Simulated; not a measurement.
## C_Si (site 2) in SiC (P6_3mc), charge −2

Aim: the structure, spin and electronic states of C_Si (site 2) in SiC (P6_3mc) with charge −2. The model is a cell of 108 host atoms with 1 Si taken out and 1 C put in.

Method: plane-wave PAW DFT, r2SCAN; relaxation and single points of a defect supercell at fixed charge in a uniform background.

**1. Starting point**

The cell holds 108 atoms: 53 Si and 55 C. Its edges and angles: a = 9.236 Å, b = 9.236 Å, c = 15.108 Å, α = 90.0°, β = 90.0°, γ = 120.0°. It derives from SiC (space group P6_3mc). Nearest the centre at fractional (0.556, 0.444, 0.667): C51 at 0.00 Å, C45 at 1.88 Å, C93 at 1.88 Å, C57 at 1.88 Å, C59 at 1.89 Å, Si15 at 3.08 Å, Si39 at 3.08 Å, Si3 at 3.08 Å. The cell carries charge −2.

Screening for the image-charge correction: ε∞ = (7.09, 7.09, 7.35), ε0 = (10.43, 10.43, 10.95), computed on the host (DFPT, PBEsol, on the r2SCAN cell), and a cell off the functional's own equilibrium shifts the ionic part.

The cell's shortest repeat is 9.2 Å.

The total moment is held at 2 μB.

**2. Relaxation, r2SCAN**

Each atom starts 0.05 Å or so off its site in a random direction: a symmetric start keeps its symmetry, and would miss off-centre moves and Jahn–Teller distortions. Forces are taken at one point at (¼, ¼, ¼). The cell holds 2 electrons more than the neutral one, with a uniform background that keeps it neutral on the whole. The moment is locked at 2 μB to get this spin state; other moments, where tried, are runs of their own.

The input, qm2_M2.relax/input.yaml:

```yaml
crystal:
  lattice:
    - [9.23599493, 0.0, 0.0]
    - [-4.61799746, 7.99860624, 0.0]
    - [0.0, 0.0, 15.1078644]
  atoms:
    - { symbol: Si, position: [0.11111111, 0.22222222, 0.8329854] }
    - { symbol: Si, position: [0.22222222, 0.11111111, 0.3329854] }
    - { symbol: Si, position: [0.22222222, 0.11111111, 0.66650102] }
[... 5 atom lines left out ...]
    - { symbol: C, position: [0.11111111, 0.22222222, 0.70799668] }
[... 1 atom line left out ...]
    - { symbol: C, position: [0.22222222, 0.11111111, 0.54152848] }
[... 3 atom lines left out ...]
    - { symbol: Si, position: [0.22222222, 0.44444444, 0.66650102] }
[... 5 atom lines left out ...]
    - { symbol: C, position: [0.11111111, 0.55555556, 0.70799668] }
[... 1 atom line left out ...]
    - { symbol: C, position: [0.22222222, 0.44444444, 0.54152848] }
[... 5 atom lines left out ...]
    - { symbol: Si, position: [0.0, 0.66666667, 0.49972248] }
[... 1 atom line left out ...]
    - { symbol: C, position: [0.0, 0.66666667, 0.87436694] }
[... 1 atom line left out ...]
    - { symbol: C, position: [0.11111111, 0.88888889, 0.70799668] }
[... 3 atom lines left out ...]
    - { symbol: Si, position: [0.44444444, 0.22222222, 0.8329854] }
[... 1 atom line left out ...]
    - { symbol: Si, position: [0.55555556, 0.11111111, 0.66650102] }
[... 1 atom line left out ...]
    - { symbol: Si, position: [0.33333333, 0.0, 0.49972248] }
[... 1 atom line left out ...]
    - { symbol: C, position: [0.33333333, 0.0, 0.87436694] }
[... 1 atom line left out ...]
    - { symbol: C, position: [0.44444444, 0.22222222, 0.70799668] }
[... 1 atom line left out ...]
    - { symbol: C, position: [0.55555556, 0.11111111, 0.54152848] }
[... 1 atom line left out ...]
    - { symbol: Si, position: [0.44444444, 0.55555556, 0.8329854] }
    - { symbol: Si, position: [0.55555556, 0.44444444, 0.3329854] }
    - { symbol: C, position: [0.55555556, 0.44444444, 0.66650102] }
[... 1 atom line left out ...]
    - { symbol: Si, position: [0.33333333, 0.33333333, 0.49972248] }
[... 1 atom line left out ...]
    - { symbol: C, position: [0.33333333, 0.33333333, 0.87436694] }
    - { symbol: C, position: [0.33333333, 0.33333333, 0.37436694] }
    - { symbol: C, position: [0.44444444, 0.55555556, 0.70799668] }
[... 1 atom line left out ...]
    - { symbol: C, position: [0.55555556, 0.44444444, 0.54152848] }
[... 3 atom lines left out ...]
    - { symbol: Si, position: [0.55555556, 0.77777778, 0.66650102] }
[... 1 atom line left out ...]
    - { symbol: Si, position: [0.33333333, 0.66666667, 0.49972248] }
[... 1 atom line left out ...]
    - { symbol: C, position: [0.33333333, 0.66666667, 0.87436694] }
[... 1 atom line left out ...]
    - { symbol: C, position: [0.44444444, 0.88888889, 0.70799668] }
[... 1 atom line left out ...]
    - { symbol: C, position: [0.55555556, 0.77777778, 0.54152848] }
[... 1 atom line left out ...]
    - { symbol: Si, position: [0.77777778, 0.22222222, 0.8329854] }
[... 7 atom lines left out ...]
    - { symbol: C, position: [0.77777778, 0.22222222, 0.70799668] }
[... 3 atom lines left out ...]
    - { symbol: Si, position: [0.77777778, 0.55555556, 0.8329854] }
[... 1 atom line left out ...]
    - { symbol: Si, position: [0.88888889, 0.44444444, 0.66650102] }
[... 1 atom line left out ...]
    - { symbol: Si, position: [0.66666667, 0.33333333, 0.49972248] }
[... 1 atom line left out ...]
    - { symbol: C, position: [0.66666667, 0.33333333, 0.87436694] }
    - { symbol: C, position: [0.66666667, 0.33333333, 0.37436694] }
    - { symbol: C, position: [0.77777778, 0.55555556, 0.70799668] }
[... 1 atom line left out ...]
    - { symbol: C, position: [0.88888889, 0.44444444, 0.54152848] }
[... 1 atom line left out ...]
    - { symbol: Si, position: [0.77777778, 0.88888889, 0.8329854] }
[... 1 atom line left out ...]
    - { symbol: Si, position: [0.88888889, 0.77777778, 0.66650102] }
[... 1 atom line left out ...]
    - { symbol: Si, position: [0.66666667, 0.66666667, 0.49972248] }
[... 1 atom line left out ...]
    - { symbol: C, position: [0.66666667, 0.66666667, 0.87436694] }
    - { symbol: C, position: [0.66666667, 0.66666667, 0.37436694] }
    - { symbol: C, position: [0.77777778, 0.88888889, 0.70799668] }
[... 1 atom line left out ...]
    - { symbol: C, position: [0.88888889, 0.77777778, 0.54152848] }
    - { symbol: C, position: [0.77777778, 0.88888889, 0.04152848] }
  host:
    repeats: [3, 3, 1]
    atoms:
      - { symbol: Si, position: [0.33333333, 0.66666667, 0.8329854] }
      - { symbol: Si, position: [0.66666667, 0.33333333, 0.3329854] }
      # ... 10 more atoms of the perfect host
total_charge: -2
basis:
  ecutwfc: 500
  xc_grid: 2
hamiltonian:
  xc: r2scan
  pseudopotentials: { kind: paw, paw: { folder: soft_1 } }
kpoints:
  mp_grid: { grid: [1, 1, 1], shift: [0.25, 0.25, 0.25] }
magnetization:
  spin_polarized: true
  initial_magnetization: 2
  spin_locking: { lock_magnetization: hard }
scf:
  occupations: { method: fixed }
  max_iter: 100
output:
  forces: true
  charged_corrections:
    epsilon: [7.09, 7.09, 7.35]
    static_epsilon: [10.43, 10.43, 10.95]
    defect_position: [0.555556, 0.444444, 0.666501]
relax:
  f_tol: 0.02
  max_steps: 80
  random_displacement: { amplitude: 0.05, seed: 8785 }
checkpoint:
  write: "../qm2_M2.relax.run"
  compress: false
  write_wavefunctions: true
  write_every: 100000
```

Command:

```console
dft run input.yaml --threads 8 --pin off --max-ram 15073MiB --backend cpu --events-out ev --progress --plain --runs-dir out
```

Numbers of over 12 decimals in the logs are rounded to 6 here.

What it wrote:

```text
[... repeated set-up lines and file paths are left out, and long positions are rounded to six places ...]
Warning: This run holds its total moment fixed (magnetization.spin_locking.lock_magnetization: hard) and mixes its density by anderson or broyden (scf.mixing.algorithm, typed or taken by auto). [...]
Engine: dft, aarch64-unknown-linux-gnu
Pseudopotentials: kind: paw
Pseudopotential: Si, paw, valence charge 4, recommended cutoff 500 eV (meta_gga), soft_1/Si.paw
Pseudopotential: C, paw, valence charge 4, recommended cutoff 500 eV (meta_gga), soft_1/C.paw
Functional definition: r2SCAN
  parameter k0 = 0.174
  parameter k1 = 0.065
  parameter a1 = 4.9479
  exchange = r2scan_x(k0 = k0, k1 = k1, a1 = a1)
  correlation = r2scan_c
Crystal: 108 atoms, lattice volume = 1116.095 Å³
Basis set: ecut = 500 eV, 28399 PW (Γ), exchange–correlation on 144×144×240 points (8 copies of the dense FFT grid, shifted against one another)
Bands: 326, of which v1, the nominal top of the filled ones, is band 217 counted from 1 (216 counted from 0)
Symmetry: 1 space group operations
k-points: 1
Non-local potential: Si, projectors of the file, l = 0: 2, l = 1: 2, l = 2: 1
Non-local potential: C, projectors of the file, l = 0: 2, l = 1: 2, l = 2: 1
PAW form: soft (Blöchl's): semilocal exchange-correlation on the pseudo side does not see the compensation charge
PAW frozen core: Si, regenerated for the run's functional (the file was generated under x = pbe(κ = 0.804, μ = 0.219515), c = pbe(β = 0.066725))
PAW frozen core: C, regenerated for the run's functional (the file was generated under x = pbe(κ = 0.804, μ = 0.219515), c = pbe(β = 0.066725))
PAW one-centre angular grid: Si, 302 points (default); XC on 160 Gauss nodes
PAW one-centre angular grid: C, 302 points (default); XC on 219 of its mesh's 2255 points in the sphere
Initial density: superposition of atomic densities (chi_scale 0.1, normalization cell)
Starting moments: Σ|m| = 2 μB on 108 of 108 sites
Initial wavefunctions: pseudopotential atomic-orbital guess
Functional: x = r2scan, c = r2scan; τ floored in thin density (d = 2e-4 eV/Å³)
SCF iter   1: F=—  HF=-47783.626183 eV  |F-HF|=—  |Δ(HF+E_count)|=         —  Δρ=7.08e-2 (↑6.97e-2 ↓7.08e-2)  dr2=2.72e2  dr2_τ=7.28e0  dr2_m=1.39e-2  M=2.000 μB ∫|m|=2.000 μB  β_m=1.20  ethr=3.10e-3  ⟨swp⟩=5.0  Hψ=2229  notcnv=0  defer=208
preconditioner: auto → Resta (q_TF=auto, 2.331 Å⁻¹)  ε∞=3.9  [insulator: Δε(μ)=0.140 eV  Ē_g=13.687 eV  n_scr=244 (ndim 8)  ℏωp=23.2 eV  f_vac=0.000  ε∞_Penn≈3.9]
spin=Collinear: Resta preconditioning applied to the charge; magnetization (m = ρ↑ − ρ↓) channel mixes plain (no charge-response kernel on spin).
SCF iter   2: F=—  HF=-47730.853408 eV  |F-HF|=—  |Δ(HF+E_count)|=    5.28e1  Δρ=4.10e-2 (↑4.09e-2 ↓4.10e-2)  dr2=8.82e1  dr2_τ=3.73e-1  dr2_m=6.92e-4  M=2.000 μB ∫|m|=2.070 μB  β_m=1.20  ethr=3.10e-3  ⟨swp⟩=3.0  Hψ=1115  notcnv=0  defer=212  κ⁻¹=1.0e0(r=1)
SCF iter   3: F=—  HF=-47714.702295 eV  |F-HF|=—  |Δ(HF+E_count)|=    1.62e1  Δρ=1.58e-2 (↑1.58e-2 ↓1.58e-2)  dr2=7.82e0  dr2_τ=3.47e-2  dr2_m=7.52e-4  M=2.000 μB ∫|m|=2.140 μB  β_m=1.20  ethr=3.10e-3  ⟨swp⟩=3.0  Hψ=1003  notcnv=0  defer=212  κ⁻¹=6.3e-2(r=2)
SCF iter   4: F=—  HF=-47715.378706 eV  |F-HF|=—  |Δ(HF+E_count)|=   6.76e-1  Δρ=1.02e-2 (↑1.02e-2 ↓1.02e-2)  dr2=2.63e0  dr2_τ=1.46e-2  dr2_m=6.63e-4  M=2.000 μB ∫|m|=2.124 μB  β_m=1.20  ethr=1.80e-3  ⟨swp⟩=3.0  Hψ=940  notcnv=0  defer=214  κ⁻¹=4.7e-3(r=3)
SCF iter   5: F=—  HF=-47715.795217 eV  |F-HF|=—  |Δ(HF+E_count)|=   4.17e-1  Δρ=2.10e-3 (↑2.04e-3 ↓2.10e-3)  dr2=1.46e-1  dr2_τ=1.57e-3  dr2_m=6.70e-4  M=2.000 μB ∫|m|=2.101 μB  β_m=1.20  ethr=6.07e-4  ⟨swp⟩=2.0  Hψ=614  notcnv=0  defer=212  κ⁻¹=4.7e-4(r=4)
SCF iter   6: F=—  HF=-47715.824927 eV  |F-HF|=—  |Δ(HF+E_count)|=   2.97e-2  Δρ=7.21e-4 (↑6.52e-4 ↓7.21e-4)  dr2=1.73e-2  dr2_τ=9.17e-5  dr2_m=1.35e-4  M=2.000 μB ∫|m|=2.094 μB  β_m=1.20  ethr=3.35e-5  ⟨swp⟩=2.5  Hψ=776  notcnv=0  defer=214  κ⁻¹=3.3e-5(r=5)
SCF iter   7: F=—  HF=-47715.826945 eV  |F-HF|=—  |Δ(HF+E_count)|=   2.02e-3  Δρ=5.00e-4 (↑5.00e-4 ↓4.72e-4)  dr2=5.59e-3  dr2_τ=5.79e-5  dr2_m=2.46e-5  M=2.000 μB ∫|m|=2.098 μB  β_m=1.20  ethr=3.99e-6  ⟨swp⟩=2.0  Hψ=774  notcnv=0  defer=214  κ⁻¹=2.8e-5(r=6)
SCF iter   8: F=—  HF=-47715.827752 eV  |F-HF|=—  |Δ(HF+E_count)|=   8.07e-4  Δρ=2.88e-4 (↑2.83e-4 ↓2.88e-4)  dr2=2.15e-3  dr2_τ=1.47e-5  dr2_m=3.43e-6  M=2.000 μB ∫|m|=2.100 μB  β_m=1.20  ethr=1.29e-6  ⟨swp⟩=2.0  Hψ=819  notcnv=0  defer=214  κ⁻¹=4.1e-6(r=7)
SCF iter   9: F=—  HF=-47715.828624 eV  |F-HF|=—  |Δ(HF+E_count)|=   8.72e-4  Δρ=7.00e-5 (↑7.00e-5 ↓6.58e-5)  dr2=5.71e-4  dr2_τ=9.33e-7  dr2_m=7.16e-6  M=2.000 μB ∫|m|=2.100 μB  β_m=1.20  ethr=4.95e-7  ⟨swp⟩=2.0  Hψ=828  notcnv=0  defer=214  κ⁻¹=5.9e-7(r=8)
SCF iter  10: F=—  HF=-47715.828661 eV  |F-HF|=—  |Δ(HF+E_count)|=   3.71e-5  Δρ=3.64e-5 (↑3.54e-5 ↓3.64e-5)  dr2=6.76e-5  dr2_τ=2.24e-7  dr2_m=1.13e-6  M=2.000 μB ∫|m|=2.100 μB  β_m=1.20  ethr=1.32e-7  ⟨swp⟩=3.0  Hψ=769  notcnv=0  defer=214  κ⁻¹=4.5e-7(r=8)
SCF iter  11: F=—  HF=-47715.828670 eV  |F-HF|=—  |Δ(HF+E_count)|=   9.00e-6  Δρ=1.55e-5 (↑1.51e-5 ↓1.55e-5)  dr2=2.97e-5  dr2_τ=5.70e-8  dr2_m=3.06e-7  M=2.000 μB ∫|m|=2.099 μB  β_m=1.20  ethr=1.56e-8  ⟨swp⟩=2.0  Hψ=858  notcnv=0  defer=214  κ⁻¹=1.1e-6(r=8)
SCF iter  12: F=—  HF=-47715.828667 eV  |F-HF|=—  |Δ(HF+E_count)|=   2.69e-6  Δρ=8.70e-6 (↑8.70e-6 ↓8.54e-6)  dr2=2.56e-6  dr2_τ=1.52e-8  dr2_m=4.90e-8  M=2.000 μB ∫|m|=2.099 μB  β_m=1.20  ethr=2.30e-9  ⟨swp⟩=2.0  Hψ=1864  notcnv=0  κ⁻¹=7.5e-7(r=8)
SCF iter  13: F=-47715.828667 eV  HF=-47715.828667 eV  |F-HF|=2.37e-7  |Δ(HF+E_count)|=   1.04e-7  Δρ=4.89e-6 (↑4.89e-6 ↓4.78e-6)  dr2=1.07e-6  dr2_τ=4.22e-9  dr2_m=1.43e-8  M=2.000 μB ∫|m|=2.099 μB  ethr=5.89e-10  ⟨swp⟩=3.0  Hψ=1298  notcnv=0
SCF 1 converged in 13 iterations: F = -47715.828667 eV  dr2 = 1.07e-6
  greatest PAW one-centre occupation: 0.671 electrons in one spin orbital (limit 2), on the C atom at site 10 (counted from 0), in its partial waves of l = 0
relax step   1: F+E_penalty+E_count = -47715.82866704 eV  Δ(F+E_penalty+E_count) = +0.000e0 eV  max|allowed force component| = 2.484e0 eV/Å  Δτ_max = 0.0000 Å  (13 SCF iters, dr2 threshold 1.00e-5 eV, accepted)
[... the SCF cycles and remarks between the steps are left out from here to the last step ...]
relax step   2: F+E_penalty+E_count = -47719.27390537 eV  Δ(F+E_penalty+E_count) = -3.445e0 eV  max|allowed force component| = 1.813e0 eV/Å  Δτ_max = 0.1364 Å  (9 SCF iters, dr2 threshold 1.00e-4 eV, accepted)
[...]
SCF iter   4: F=—  HF=-47720.666257 eV  |F-HF|=—  |Δ(HF+E_count)|=   5.08e-5  Δρ=2.91e-5 (↑2.91e-5 ↓2.88e-5)  dr2=2.39e-5  dr2_τ=1.07e-7  dr2_m=4.84e-8  M=2.000 μB ∫|m|=2.098 μB  β_m=1.20  ethr=7.15e-8  ⟨swp⟩=2.0  Hψ=824  notcnv=0  defer=210  κ⁻¹=1.1e-2(r=3)
SCF iter   5: F=—  HF=-47720.665851 eV  |F-HF|=—  |Δ(HF+E_count)|=   4.06e-4  Δρ=1.91e-5 (↑1.91e-5 ↓1.91e-5)  dr2=8.75e-6  dr2_τ=4.79e-8  dr2_m=5.64e-9  M=2.000 μB ∫|m|=2.098 μB  β_m=1.20  ethr=5.52e-9  ⟨swp⟩=2.5  Hψ=864  notcnv=0  defer=208  κ⁻¹=2.6e-3(r=4)
SCF iter   6: F=—  HF=-47720.665854 eV  |F-HF|=—  |Δ(HF+E_count)|=   3.24e-6  Δρ=7.12e-6 (↑7.12e-6 ↓7.03e-6)  dr2=2.35e-6  dr2_τ=8.37e-9  dr2_m=1.05e-8  M=2.000 μB ∫|m|=2.098 μB  β_m=1.20  ethr=2.02e-9  ⟨swp⟩=3.0  Hψ=876  notcnv=0  defer=208  κ⁻¹=7.9e-5(r=5)
SCF iter   7: F=—  HF=-47720.665855 eV  |F-HF|=—  |Δ(HF+E_count)|=   5.17e-7  Δρ=2.35e-6 (↑2.35e-6 ↓2.02e-6)  dr2=1.04e-6  dr2_τ=1.25e-9  dr2_m=1.25e-8  M=2.000 μB ∫|m|=2.098 μB  β_m=1.20  ethr=5.40e-10  ⟨swp⟩=2.0  Hψ=678  notcnv=0  defer=208  κ⁻¹=2.9e-5(r=6)
SCF iter   8: F=—  HF=-47720.665855 eV  |F-HF|=—  |Δ(HF+E_count)|=   8.16e-9  Δρ=1.01e-6 (↑1.01e-6 ↓9.76e-7)  dr2=1.26e-7  dr2_τ=2.28e-10  dr2_m=1.14e-9  M=2.000 μB ∫|m|=2.098 μB  β_m=1.20  ethr=2.40e-10  ⟨swp⟩=2.5  Hψ=694  notcnv=0  defer=208  κ⁻¹=1.5e-5(r=7)
SCF iter   9: F=-47720.665855 eV  HF=-47720.665855 eV  |F-HF|=5.28e-9  |Δ(HF+E_count)|=   1.31e-8  Δρ=5.53e-7 (↑5.50e-7 ↓5.53e-7)  dr2=9.85e-9  dr2_τ=5.01e-11  dr2_m=9.81e-11  M=2.000 μB ∫|m|=2.098 μB  ethr=2.30e-11  ⟨swp⟩=3.0  Hψ=1420  notcnv=0
SCF 6 converged in 9 iterations: F = -47720.665855 eV  dr2 = 9.85e-9
relax step   6: F+E_penalty+E_count = -47720.66585468 eV  Δ(F+E_penalty+E_count) = -1.118e-3 eV  max|allowed force component| = 4.846e-3 eV/Å  Δτ_max = 0.0023 Å  (9 SCF iters, accepted)
NSCF: frozen V_eff on 1 k-points
the band table was solved once a step of the walk had ended and its energy, with any forces and stress, was formed, with the checks that follow a solve (3482 applications of the Hamiltonian). They found nothing against the state; [...]
iter 1 solved again at ethr=2.31e-12 eV; its pass at ethr=3.10e-3 eV (dr2=1.00e-8 eV) is discarded
SCF iter   1: F=—  HF=-47720.665855 eV  |F-HF|=—  |Δ(HF+E_count)|=         —  Δρ=5.53e-7 (↑5.50e-7 ↓5.53e-7)  dr2=9.91e-9  dr2_τ=5.01e-11  dr2_m=9.83e-11  M=2.000 μB ∫|m|=2.098 μB  β_m=1.20  ethr=2.31e-12  ⟨swp⟩=1.0  Hψ=1810  notcnv=0
SCF iter   2: F=-47720.665855 eV  HF=-47720.665855 eV  |F-HF|=4.47e-9  |Δ(HF+E_count)|=   3.76e-9  Δρ=4.10e-7 (↑4.09e-7 ↓4.10e-7)  dr2=4.26e-9  dr2_τ=2.87e-11  dr2_m=4.10e-12  M=2.000 μB ∫|m|=2.098 μB  ethr=2.28e-12  ⟨swp⟩=2.0  Hψ=1094  notcnv=0
SCF 7 converged in 2 iterations: F = -47720.665855 eV  dr2 = 4.26e-9
NSCF: frozen V_eff on 1 k-points
the band table was solved once a step of the walk had ended and its energy, with any forces and stress, was formed, with the checks that follow a solve (2100 applications of the Hamiltonian). They found nothing against the state; [...]
SCF converged after 2 iterations
Stability not checked: this state was not tested for a lower state beside it, because the mixer in use, unlike msr1, does not test its closes by its own steps (another_mixer; see scf.mixing.algorithm and scf.lower_state_search)
Magnetization: 2.0000 μB (218.0000 up, 216.0000 down)
Absolute magnetization: 2.1027 μB (∫|ρ↑−ρ↓|, with the PAW one-centre terms)
Spin contamination: 0.0016 ħ² per cell (⟨S²⟩ above its minimum at these occupations)
Per-site moments (μB) at R_I (Å): [(0.00254369, 0.775540), (0.00349293, 0.775644), (0.00476924, 0.773733), [... 105 left out ...]
Free energy (F): -47720.665855 eV
Harris-Foulkes:  -47720.665855 eV  (|F-HF|=4.47e-9)
Internal energy: -47720.665855 eV  (E = F + TS)
E sigma→0 (E₀):  -47720.665855 eV
Fermi energy:    12.068816 (↑ 12.068816, ↓ 9.064800) eV
--- Per-component energies (eV) ---
  E_band       = 1345.192251
  E_kinetic    = 7257.337972
  E_local      = -5221.678876  (includes V_loc(G=0)·N_el)
  E_nonlocal   = 2383.097586
  E_hartree    = 1763.447922
  E_xc         = -5481.588456
  E_vxc        = -6390.432374  (∫ρ·V_xc dr)
  E_paw        = -33056.018757  (= ΣΔE_a)
  E_vpaw       = -508.955450  (= ΣTr[D̂ρ^β])
  E_aug_tail   = 0.000792  (compensation charges beyond the density's cutoff)
  E_vtau       = 298.926784  (kinetic-family band-sum trace: ∫τ·v_τ [+ j·A + Jᵃ·Aᵃ] dr)
  E_ewald      = -15359.850519
  E_core_change = -5.413518  (= ΣΔE_core)
  E_smearing   = -0.000000  (= −TS)
  E_closure    = -0.000000  (closes the sum)
  E_deformation_potential = -35.931450  (in the stress; not in F)
  Σ components = -47720.665855   (vs F -47720.665855, Δ=0.00e0)
--- Forces (eV/Å), atoms counted from 1 ---
  atom   1  Si     0.00151186    -0.00172105    -0.00049738
  atom   2  Si     0.00183612    -0.00093816    -0.00070927
  atom   3  Si     0.00029578    -0.00039534     0.00053570
  [... 11 atoms left out ...]
  atom  15  Si     0.00122723     0.00080661    -0.00125090
  [... 23 atoms left out ...]
  atom  39  Si    -0.00071458     0.00032849     0.00057595
  [... 5 atoms left out ...]
  atom  45  C     -0.00171354    -0.00110447     0.00118014
  [... 5 atoms left out ...]
  atom  51  C      0.00031158    -0.00484376    -0.00405766
  [... 5 atoms left out ...]
  atom  57  C      0.00054172    -0.00025432    -0.00021246
  [... 1 atom left out ...]
  atom  59  C      0.00157707     0.00270798     0.00147315
  [... 3 atoms left out ...]
  atom  63  Si    -0.00122591     0.00139311    -0.00186159
  [... 29 atoms left out ...]
  atom  93  C     -0.00006304     0.00268271     0.00216236
  [... 5 atoms left out ...]
  atom  99  Si    -0.00057246     0.00058145    -0.00069515
  [... 9 atoms left out ...]
  max |Σ_I F_I| component: 6.93e-2 eV/Å
--- Charged-cell corrections in eV (Makov–Payne, q = -2.000 e, ε = [10.430, 10.430, 10.950]) ---
  F (periodic)     = -47720.665855  (uncorrected; the corrections below are reported, never added to it)
  E_corr1          = +0.666091  (monopole, q²α_M/2ε̄L, of the cell on which ε is isotropic)
  F Makov-Payne    = -47719.999764  (F + E_corr1; no measured alignment; for a localised charge, not one spread in a band: unchecked)
  no potential alignment in this run, which stands beside a crystal: run the host's input off dft write-host-input, and read the two finished runs by dft place-levels (neither reads a slab, a wire or a sheet, whose cell leaves a vacuum)
--- Band table (eV) ---
  k-point 0 ↑: bands = ["-6.7147", "-6.3707", "-6.1614", "-6.0338", [... 318 left out ...] "17.9944", "18.0217", "18.0467", "18.0907"]
  k-point 0 ↓: bands = ["-6.6834", "-6.3374", "-6.1324", "-6.0025", [... 318 left out ...] "18.0307", "18.0605", "18.0842", "18.1330"]
--- Relaxed structure (6 steps of the walk, 5 accepted, 0 SCFs on fresh bases) ---
  F+E_penalty+E_count = -47720.66585468 eV   max|allowed force component| = 4.846e-3 eV/Å
  atoms:
    - { symbol: Si, position: [0.113156, 0.221168, 0.832902] }
    - { symbol: Si, position: [0.221480, 0.113312, 0.333714] }
    - { symbol: Si, position: [0.225756, 0.115427, 0.666209] }
    [... 11 atoms left out ...]
    - { symbol: Si, position: [0.225795, 0.443575, 0.666128] }
    [... 23 atoms left out ...]
    - { symbol: Si, position: [0.557867, 0.115589, 0.666302] }
    [... 5 atoms left out ...]
    - { symbol: C, position: [0.457245, 0.245239, 0.703725] }
    [... 5 atoms left out ...]
    - { symbol: C, position: [0.555992, 0.444578, 0.666316] }
    [... 5 atoms left out ...]
    - { symbol: C, position: [0.456763, 0.543952, 0.703777] }
    [... 1 atom left out ...]
    - { symbol: C, position: [0.555261, 0.444827, 0.555610] }
    [... 3 atoms left out ...]
    - { symbol: Si, position: [0.557131, 0.774885, 0.666092] }
    [... 29 atoms left out ...]
    - { symbol: C, position: [0.755695, 0.543639, 0.703714] }
    [... 5 atoms left out ...]
    - { symbol: Si, position: [0.885250, 0.774919, 0.666183] }
    [... 9 atoms left out ...]
```

Elapsed: 4.7 min, on 8 threads of Arm Neoverse V1, shared host; peak memory 5.4 GiB; 36 min of CPU time.

(Part 1 of 2 ends here.)

[Logs are printed without paths, hosts, clocks, repeated set-up lines and the standing remarks that a program may print on its own settings, such as how far it seeks lower states.]

[Hosts, paths, dates, database ids (printed as entryN), source tags and the programs' standing remarks are cut or masked in the printed files.]

[A defect's name tells the site on which it was built; relaxed atoms can leave that site.]

[For some hosts the program warned that the k-mesh of the response run may be too coarse for force constants and the static dielectric constant; such warnings are not shown here.]
